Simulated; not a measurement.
# The interstitial F_i (void) in MgO (Fm-3m) at charge 0, part 2 of 2

How does the lattice of MgO (Fm-3m) respond to F_i (void) at charge 0, and which states lie at the filling edge? The model is a cell of 54 host atoms with 1 F put in.

Plane-wave PAW DFT, r2SCAN; relaxation and single points of a defect supercell.

So far: The starting structure; Relaxation, r2SCAN.

## Step 2: Relaxation, r2SCAN (continued)

Level of this step: plane-wave PAW DFT, r2SCAN; relaxation of all atoms of a defect supercell; PAW set soft_1.

The steps of the relaxation:

```csv
step,energy less that of the first step (eV),largest force component (eV/Å)
1,0.0000,5.3147
2,-3.5318,2.1179
3,-4.9851,1.0374
4,-5.3658,0.6737
5,-5.4923,0.3148
6,-5.6314,0.2793
7,-5.6776,0.1793
8,-5.6899,0.0581
9,-5.6913,0.0177
```

The atoms that moved most (Å, from the sites as typed, ahead of the random displacement, the mean shift of all atoms taken out):

```csv
atom,dx,dy,dz,length
O6,-0.457,-0.454,-0.459,0.791
F55,-0.432,-0.435,-0.430,0.749
Mg29,0.005,0.005,0.164,0.164
Mg7,0.163,0.005,0.005,0.163
Mg19,0.005,0.160,0.005,0.160
O12,0.095,-0.011,0.095,0.135
O24,-0.011,0.094,0.095,0.134
O2,0.094,0.094,-0.011,0.134
```

The largest force component ends at 0.0177 eV/Å, within the tolerance of 0.02 eV/Å. The energy fell by 5.69 eV, counted from the randomly displaced start.

Neighbours of F55 at the end:

| atom | distance (Å) |
| --- | --- |
| Mg29 | 1.861 |
| Mg7 | 1.862 |
| Mg19 | 1.863 |
| O6 | 1.864 |
| O12 | 2.318 |
| O24 | 2.320 |
| O2 | 2.321 |
| Mg25 | 2.576 |

## Step 3: Single point

Defect states can disperse in a cell of this size, so the energy is taken again at a 2×2×2 shifted mesh, on the relaxed structure. This run also reports how far each state near the gap is spread, and the spin density at the nuclei.

The sampling is now a 2×2×2 shifted mesh.

q0_M1.point/input.yaml reads:

```yaml
crystal:
  checkpoint: "../q0_M1.relax.run"
  host: checkpoint
basis:
  ecutwfc: 500
  xc_grid: 2
hamiltonian:
  xc: r2scan
  pseudopotentials: { kind: paw, paw: { folder: soft_1 } }
kpoints:
  mp_grid: { grid: [2, 2, 2], shift: [0.5, 0.5, 0.5] }
magnetization:
  spin_polarized: true
  initial_magnetization: 1
  spin_locking: { lock_magnetization: hard }
scf:
  occupations: { method: fermi_dirac, width: 0.01 }
  max_iter: 80
output:
  forces: true
  eigenvalues: true
  charged_corrections:
    epsilon: 3.24
    static_epsilon: 10.37
    defect_position: [0.25, 0.25, 0.916667]
  eigenstates: { localisation: true }
  populations: true
  efg: {}
  band_densities: [{ bands: [v1, v1] }, { bands: [c1, c1] }]
  write_density: true
  write_potential: true
  volumetric_format: npy
  elf: true
checkpoint:
  read: "../q0_M1.relax.run"
  write: "../q0_M1.point.run"
  compress: false
  write_wavefunctions: false
  write_every: 100000
```

Run with:

```console
$ dft run input.yaml --threads 4 --pin off --max-ram 7536MiB --backend cpu --events-out ev --progress --plain --runs-dir out
```

Numbers of over 12 decimals in the logs are rounded to 6 here.

Log:

```text
[...]
crystal.checkpoint: the structure is that of <dir>, a `relax` run, at its step 9: its result, under r2scan at a charge of 0 e; 55 atoms read, 0 with a starting moment; crystal.structure_sha256 for this input is
[...]
Crystal: 55 atoms, lattice volume = 502.776 Å³
Basis set: ecut = 500 eV, 12675 PW (Γ), exchange–correlation on 144×144×144 points (8 copies of the dense FFT grid, shifted against one another)
Bands: 275, of which v1, the nominal top of the filled ones, is band 220 counted from 1 (219 counted from 0)
Symmetry: 1 space group operations
[...]
k-points: 4 of 8 (time reversal used)
[...]
Stability of the state it starts from, as read at its close in the collinear treatment: not read, because the mixer in use, unlike msr1, does not test its closes by its own steps (another_mixer); its run was given moments
Starting moments: Σ|m| = 1 μB on 55 of 55 sites; this step starts from the density that it was given
[...]
SCF iter   9: F=-68259.197106 eV  HF=-68259.197106 eV  |F-HF|=1.73e-9  |Δ(HF+E_count)|=   1.40e-8  Δρ=9.38e-7 (↑9.32e-7 ↓9.38e-7)  dr2=9.46e-9  dr2_τ=2.79e-10  dr2_m=6.51e-11  M=1.000 μB ∫|m|=1.128 μB  ethr=2.28e-11  ⟨swp⟩=7.0  Hψ=10872  notcnv=0
SCF 1 converged in 9 iterations: F = -68259.197106 eV  dr2 = 9.46e-9
[...]
this state was not tested for a lower state beside it, because the mixer in use, unlike msr1, does not test its closes by its own steps (another_mixer; see scf.mixing.algorithm and scf.lower_state_search)
SCF converged after 9 iterations
Magnetization: 1.0000 μB (220.0000 up, 219.0000 down)
Absolute magnetization: 1.1266 μB (∫|ρ↑−ρ↓|, with the PAW one-centre terms)
[...]
Per-site moments (μB) at R_I (Å): [(-0.00134901, 0.778559), (0.00913928, 0.834047), (2.662635468455443e-6, 0.851736), [... 52 left out ...]
Free energy (F): -68259.197106 eV
[...]
Internal energy: -68259.197106 eV  (E = F + TS)
E sigma→0 (E₀):  -68259.197106 eV
Fermi energy:    9.521680 (↑ 11.163557, ↓ 9.440016) eV
[...]
--- Forces (eV/Å), atoms counted from 1 ---
  atom   1  Mg    -0.00782437    -0.00873549     0.01816196
  atom   2  O     -0.00731278    -0.00464882    -0.01193171
  [... 3 atoms left out ...]
  atom   6  O      0.03603540     0.03704601     0.04308370
  atom   7  Mg    -0.02093093     0.01212124     0.01357109
  [... 4 atoms left out ...]
  atom  12  O      0.00000838    -0.01127330     0.00122975
  [... 6 atoms left out ...]
  atom  19  Mg     0.01117787    -0.01383432     0.01423721
  [... 4 atoms left out ...]
  atom  24  O     -0.01169360    -0.00446382    -0.00389405
  atom  25  Mg     0.00214418     0.00467206     0.00384609
  [... 3 atoms left out ...]
  atom  29  Mg     0.01263059     0.01446562    -0.02616158
  [... 6 atoms left out ...]
  atom  36  O     -0.00867474     0.00429905    -0.00550329
  [... 18 atoms left out ...]
  atom  55  F     -0.03465974    -0.02992973    -0.03715022
  max |Σ_I F_I| component: 2.09e-2 eV/Å
--- PAW observables at the nuclei: V_zz in 10²¹ V/m², potentials from the cell's mean, atoms counted from 1 ---
  [... 2 lines on atoms farther from the defect left out ...]
  atom   2  O  V_zz =    -3.282639   η = 0.2589   by run symmetry: allowed
            electrostatic potential = -624.879147 V   contact ρ = 2153.368277 e/Å³   contact ρ_s (e/Å³): all electrons +0.028877, valence +0.045391
  [... 6 lines on atoms farther from the defect left out ...]
  atom   6  O  V_zz =   +18.977994   η = 0.0008   by run symmetry: allowed
[...]
atom   7  Mg V_zz =    -1.571088   η = 0.0673   by run symmetry: allowed
[...]
atom  12  O  V_zz =    -3.306721   η = 0.2637   by run symmetry: allowed
[...]
atom  19  Mg V_zz =    -1.557878   η = 0.0719   by run symmetry: allowed
[...]
atom  24  O  V_zz =    -3.293009   η = 0.2600   by run symmetry: allowed
[...]
atom  25  Mg V_zz =    +0.358389   η = 0.0147   by run symmetry: allowed
[...]
atom  29  Mg V_zz =    -1.579909   η = 0.0642   by run symmetry: allowed
[...]
atom  36  O  V_zz =    +0.413256   η = 0.8174   by run symmetry: allowed
[...]
atom  55  F  V_zz =    +1.168302   η = 0.0302   by run symmetry: allowed
[...]
--- Band table (eV; the first three rows and the last of 8) ---
[...]
[... further k-points left out ...]
--- Löwdin populations: 55 sites ---
  site symbol       q [e]    m [muB]
     0     Mg      8.4250    -0.0037
     1      O      7.4263     0.0094
  [... 3 atoms left out ...]
     5      O      6.9609     0.7510
     6     Mg      8.4159    -0.0015
  [... 4 atoms left out ...]
    11      O      7.4262     0.0098
  [... 6 atoms left out ...]
    18     Mg      8.4159    -0.0015
  [... 4 atoms left out ...]
    23      O      7.4262     0.0096
    24     Mg      8.4352    -0.0005
  [... 3 atoms left out ...]
    28     Mg      8.4159    -0.0015
  [... 6 atoms left out ...]
    35      O      7.4199     0.0003
  [... 18 atoms left out ...]
    54      F      7.6823     0.1450
  spilling = 0.008388 (of n_electrons = 439.000000)
--- Band densities, each state counted as filled ---
  window                                       electrons  max residual (eV)  cut levels
  bands: [v1, v1]                    1.000000 + 1.000000             1.0e-4           0
  bands: [c1, c1]                    1.000000 + 1.000000             8.1e-5           0
```

The job ended after 2.5 min (4 threads of Arm Neoverse V1, shared host; peak memory 3.9 GiB).

Reading the cycles: dr2 is the Hartree energy of the density residual (eV), the measure of convergence; HF is the Harris–Foulkes estimate of the energy, which meets the free energy F at convergence.

Under r2SCAN at a 2×2×2 shifted mesh the largest force component on this structure is 0.04 eV/Å.

From eigenstates.tsv, first k-point; energies on the run's zero. The participation number counts the atoms that a state is spread over, of 55; bands count from 0.

| spin | band | energy (eV) | occupation | participation | largest share on | share |
| --- | --- | --- | --- | --- | --- | --- |
| down | 213 | 7.477 | 1.00 | 19.8 | O12 | 0.12 |
| down | 214 | 7.500 | 1.00 | 18.7 | O12 | 0.10 |
| down | 215 | 7.700 | 1.00 | 23.3 | O40 | 0.09 |
| down | 216 | 7.701 | 1.00 | 23.2 | O54 | 0.09 |
| down | 217 | 8.146 | 1.00 | 7.4 | O4 | 0.24 |
| down | 218 | 8.155 | 1.00 | 7.3 | O18 | 0.25 |
| down | 219 | 10.720 | 0.00 | 2.3 | O6 | 0.64 |
| down | 220 | 14.027 | 0.00 | 53.5 | O26 | 0.02 |
| down | 221 | 15.936 | 0.00 | 53.6 | O28 | 0.02 |
| down | 222 | 16.586 | 0.00 | 47.0 | O28 | 0.04 |
| down | 223 | 16.587 | 0.00 | 47.0 | O48 | 0.04 |
| up | 214 | 7.451 | 1.00 | 21.5 | O12 | 0.10 |
| up | 215 | 7.660 | 1.00 | 25.4 | O2 | 0.08 |
| up | 216 | 7.662 | 1.00 | 25.4 | O12 | 0.08 |
| up | 217 | 7.988 | 1.00 | 8.7 | O4 | 0.22 |
| up | 218 | 7.994 | 1.00 | 8.8 | O18 | 0.21 |
| up | 219 | 8.175 | 1.00 | 6.0 | O6 | 0.33 |
| up | 220 | 14.003 | 0.00 | 53.5 | O26 | 0.02 |
| up | 221 | 15.890 | 0.00 | 53.8 | O10 | 0.02 |
| up | 222 | 16.579 | 0.00 | 46.9 | O28 | 0.04 |
| up | 223 | 16.580 | 0.00 | 46.9 | O48 | 0.04 |
| up | 224 | 16.606 | 0.00 | 51.5 | O52 | 0.03 |

Under r2SCAN at the first k-point of a 2×2×2 shifted mesh, the highest filled state is spin up, spread over 6 of 55 atoms, and the lowest empty one, 2.54 eV above it, is spin down, spread over 2 of 55 atoms.

Löwdin populations of the atoms near the centre, and their excess over far atoms of the same element, which can also hold differences between inequivalent host sites (the log counts sites from 0):

```
atom  distance from the centre (Å)  electrons  excess
 F55                          0.74      7.682       -
Mg25                          1.83      8.435   0.002
Mg19                          1.91      8.416  -0.018
Mg29                          1.91      8.416  -0.018
 Mg7                          1.92      8.416  -0.018
 O24                          1.93      7.426   0.003
  O2                          1.94      7.426   0.003
 O12                          1.94      7.426   0.003
```

The largest moments in the atoms' spheres: O6 0.64, F55 0.16, O18 0.04, O42 0.03, O4 0.03, O12 0.01 μB.

Isotropic hyperfine couplings from the contact spin densities (Fermi contact term with core polarisation, no dipolar part), the largest:

| atom | isotope | distance from the centre (Å) | contact spin density (e/Å³) | A (MHz) |
| --- | --- | --- | --- | --- |
| F55 | 19F | 0.74 | 1.04 | 647.1 |
| O6 | 17O | 2.61 | 0.930 | -83.5 |
| O18 | 17O | 4.52 | 0.117 | -10.6 |
| O42 | 17O | 4.51 | 0.114 | -10.2 |
| O4 | 17O | 4.52 | 0.111 | -10.0 |
| Mg1 | 25Mg | 3.59 | -0.101 | 4.1 |
| Mg23 | 25Mg | 3.58 | -0.100 | 4.1 |
| Mg11 | 25Mg | 3.59 | -0.100 | 4.1 |
| O12 | 17O | 1.94 | 0.0302 | -2.7 |
| O24 | 17O | 1.93 | 0.0294 | -2.6 |

Spin density in the ac plane at fractional y = 0.250, through the centre, with atoms of F within 0.45 Å of it.

Values in e/Å³, 13 rows by 16 columns, each cell a mean:
```
 0.00  0.00  0.01  0.06  0.01  0.00  0.00  0.00  0.00  0.00  0.00  0.00  0.00  0.00  0.00  0.00
 0.00  0.00  0.06  0.19  0.07  0.00  0.00  0.00  0.00  0.00  0.00  0.00  0.00  0.00  0.00  0.00
 0.00  0.02  0.01  0.03  0.00  0.00  0.00  0.00  0.00  0.00  0.00  0.00  0.00  0.00  0.00  0.00
 0.00 -0.01  0.01  0.00  0.00  0.00  0.00  0.00  0.00  0.00  0.00  0.00  0.00  0.00  0.00  0.00
 0.00  0.00  0.00  0.00  0.00  0.00  0.00  0.00  0.00  0.00  0.00  0.00  0.00  0.00  0.00  0.00
 0.00  0.00  0.00  0.00  0.00  0.00  0.00  0.00  0.00  0.00  0.00  0.00  0.00  0.00  0.00  0.00
 0.00  0.00  0.00  0.00  0.00  0.00  0.00  0.00  0.00  0.00  0.00  0.00  0.00  0.00  0.00  0.00
 0.00  0.00  0.01  0.00  0.00  0.00  0.00  0.00  0.00  0.00  0.00  0.00  0.00  0.00  0.00  0.00
 0.00  0.00  0.00  0.00  0.00  0.00  0.00  0.00  0.00  0.00  0.00  0.00  0.00  0.00  0.00  0.00
 0.00  0.00  0.00  0.00  0.00  0.00  0.00  0.00  0.00  0.00  0.00  0.00  0.00  0.00  0.00  0.00
 0.00  0.00  0.00  0.00  0.00  0.00  0.00  0.00  0.00  0.00  0.00  0.00  0.00  0.00  0.00  0.00
 0.00  0.00  0.00  0.00  0.00  0.00  0.00  0.00  0.00  0.00  0.00  0.00  0.00  0.00  0.00  0.00
 0.00  0.00  0.00  0.00  0.00  0.00  0.00  0.00  0.00  0.00  0.00  0.00  0.00  0.00  0.00  0.00
```
Columns run along a (8.9 Å), rows up along c (8.9 Å). Atoms in or near the plane, at fractional coordinates: F at (0.21, 0.88).

Electrostatic potential energy in the ac plane at fractional y = 0.250, through the centre, with atoms of F within 0.45 Å of it. With pseudopotentials it is smooth inside the atoms' cores, unlike the true potential.

Values in eV, 13 rows by 16 columns, each cell a mean:
```
  7   6  -3   0  10   5   0   6  11  11   8   1   4  10  12  11
 12  11  -8 -19  -5  12  11   6  10  12  12  10   4  10  12  12
  9  11  10  -2  -3   8  10   1  -1   9   6   8  -2  -2  10   8
 -6   6  11  11   7  -3  -2   8  10   8  -8 -12   5   9  10   1
 -3   2  10  12  10   4  -4   4  10  11   4  -7   1   9  11   7
 10   9  11  12  12  11   9   7  10  11  11  10   8  10  11  11
  9   5  -4   9   9   9   9  -6   3   9   8  10  -2  -2  10   8
 -8   4   3   7   4  -8   1   7   7   7  -5  -4   6   5   9   0
-12  -6   9  12   8  -8 -11   5  11  10  -1 -14   0  10  11   5
  8   6   9  12  12   9   6   8  11  11  10   7   7  10  11  11
 11   5  -2  10  11  11  10  -1   8  11  10  11   1   3  10   9
  1   8   4   8   6  -1   6   3   3   8   0   3   5  -1   8   3
 -9   2  10  11   6 -14 -11   7  11   9  -7 -16   2  10  11   3
```
Columns run along a (8.9 Å; values clipped at the 3rd and 97th percentile), rows up along c (8.9 Å). Atoms in or near the plane, at fractional coordinates: F at (0.21, 0.88).

Valence density in the ac plane at fractional y = 0.250, through the centre, with atoms of F within 0.45 Å of it. It is the smooth field of the valence electrons, not physical close to the nuclei.

Values in units of 1e0 e/Å³, 13 rows by 16 columns, each cell a mean:
```
0.1 0.4 1.6 1.5 0.3 0.2 0.3 0.2 0.1 0.1 0.1 0.3 0.2 0.1 0.1 0.1
0.1 0.3 2.8 7.4 2.1 0.2 0.4 0.8 0.4 0.1 0.1 0.5 0.9 0.5 0.1 0.1
0.3 0.4 0.4 1.7 1.5 0.3 0.3 1.2 1.3 0.4 0.2 0.4 1.3 1.3 0.4 0.2
0.5 0.5 0.4 0.2 0.2 0.3 0.3 0.3 0.6 0.4 0.6 0.8 0.4 0.6 0.3 0.2
0.3 0.2 0.2 0.1 0.1 0.2 0.3 0.2 0.1 0.1 0.2 0.6 0.2 0.1 0.1 0.1
0.2 0.4 0.3 0.1 0.1 0.2 0.5 0.5 0.2 0.1 0.1 0.3 0.6 0.3 0.1 0.1
0.2 1.0 1.5 0.6 0.1 0.1 0.6 1.6 1.0 0.2 0.1 0.4 1.4 1.3 0.4 0.1
0.6 0.5 1.0 0.8 0.3 0.5 0.4 0.7 0.8 0.4 0.4 0.4 0.5 0.9 0.5 0.3
0.9 0.4 0.2 0.2 0.2 0.7 0.7 0.2 0.2 0.2 0.3 0.9 0.2 0.2 0.2 0.2
0.2 0.4 0.3 0.1 0.1 0.1 0.3 0.3 0.1 0.1 0.1 0.3 0.3 0.2 0.1 0.1
0.3 1.0 1.3 0.5 0.1 0.2 0.6 1.3 0.7 0.2 0.1 0.4 1.2 1.0 0.3 0.1
0.2 0.4 1.0 0.7 0.2 0.2 0.3 1.0 1.1 0.4 0.2 0.3 0.8 1.3 0.6 0.2
0.4 0.2 0.2 0.2 0.2 0.9 0.7 0.2 0.3 0.2 0.5 1.0 0.2 0.3 0.3 0.2
```
Columns run along a (8.9 Å), rows up along c (8.9 Å). Atoms in or near the plane, at fractional coordinates: F at (0.21, 0.88).

From the caveats of place-levels on the r2SCAN run of this state at a 2×2×2 shifted mesh, each cut to its opening words:

- charge 0 (1 μB): its alignment with the host at atomic sites is doubtful: the mean over the far sites moves by +0.1762 eV from their farther parts to their nearer, more than [...]
- charge 0 (1 μB): its displacements don't fall off away from the defect: farther atoms stand 0.022 Å off the host's places
- charge 0 (1 μB): flagged: stability check not made

## Step 4: Outcome

```yaml
charge: 0
total_moment: 1.00 μB, locked in the input
energy_gained_in_the_first_finished_relaxation_of_this_state_as_set_up: 5.69 eV, from the start as set up
largest_displacement_from_the_places_given_at_the_start: 0.79 Å
neighbours_of_f55: Mg 1.86, Mg 1.86, Mg 1.86, O 1.86, O 2.32, O 2.32, O 2.32 Å
highest_filled_state_at_the_first_k_point: spin up, spread over 6 of 55 atoms
lowest_empty_state_at_the_first_k_point: 2.54 eV above it, spin down, spread over 2 of 55 atoms
largest_moment_in_an_atom_s_sphere: 0.64 μB on O6
largest_contact_hyperfine_coupling: 647 MHz (19F, F55)
```

At charge 0 the cell relaxes by 5.69 eV from its start (a figure that depends in part on that start) in its first finished relaxation; after the last one (r2SCAN) atoms stand up to 0.79 Å from the places given at the start; at the first k-point the highest filled state is spread over 6 of 55 atoms and the lowest empty one lies 2.54 eV above it. place-levels (r2SCAN) holds charge 0 at 1 μB, and puts (0/−1) at 2.07 eV above the valence top, with a gap of 5.68 eV. The energy fell by 5.691 eV from the randomly displaced start; against the sites as typed, O6 ends farthest off, by 0.79 Å, once the mean shift is taken out. F55 ends 0.74 Å from where it was put, so the defect's name tells the start alone. Limits: the images are only 8.9 Å apart; r2SCAN makes the gap too small and tends to spread out bound carriers.

[Logs are printed without paths, hosts, clocks, repeated set-up lines and the standing remarks that a program may print on its own settings, such as how far it seeks lower states.]

[Hosts, paths, dates, database ids (printed as entryN), source tags and the programs' standing remarks are cut or masked in the printed files.]

[A defect's name tells the site on which it was built; relaxed atoms can leave that site.]

[For some hosts the program warned that the k-mesh of the response run may be too coarse for force constants and the static dielectric constant; such warnings are not shown here.]
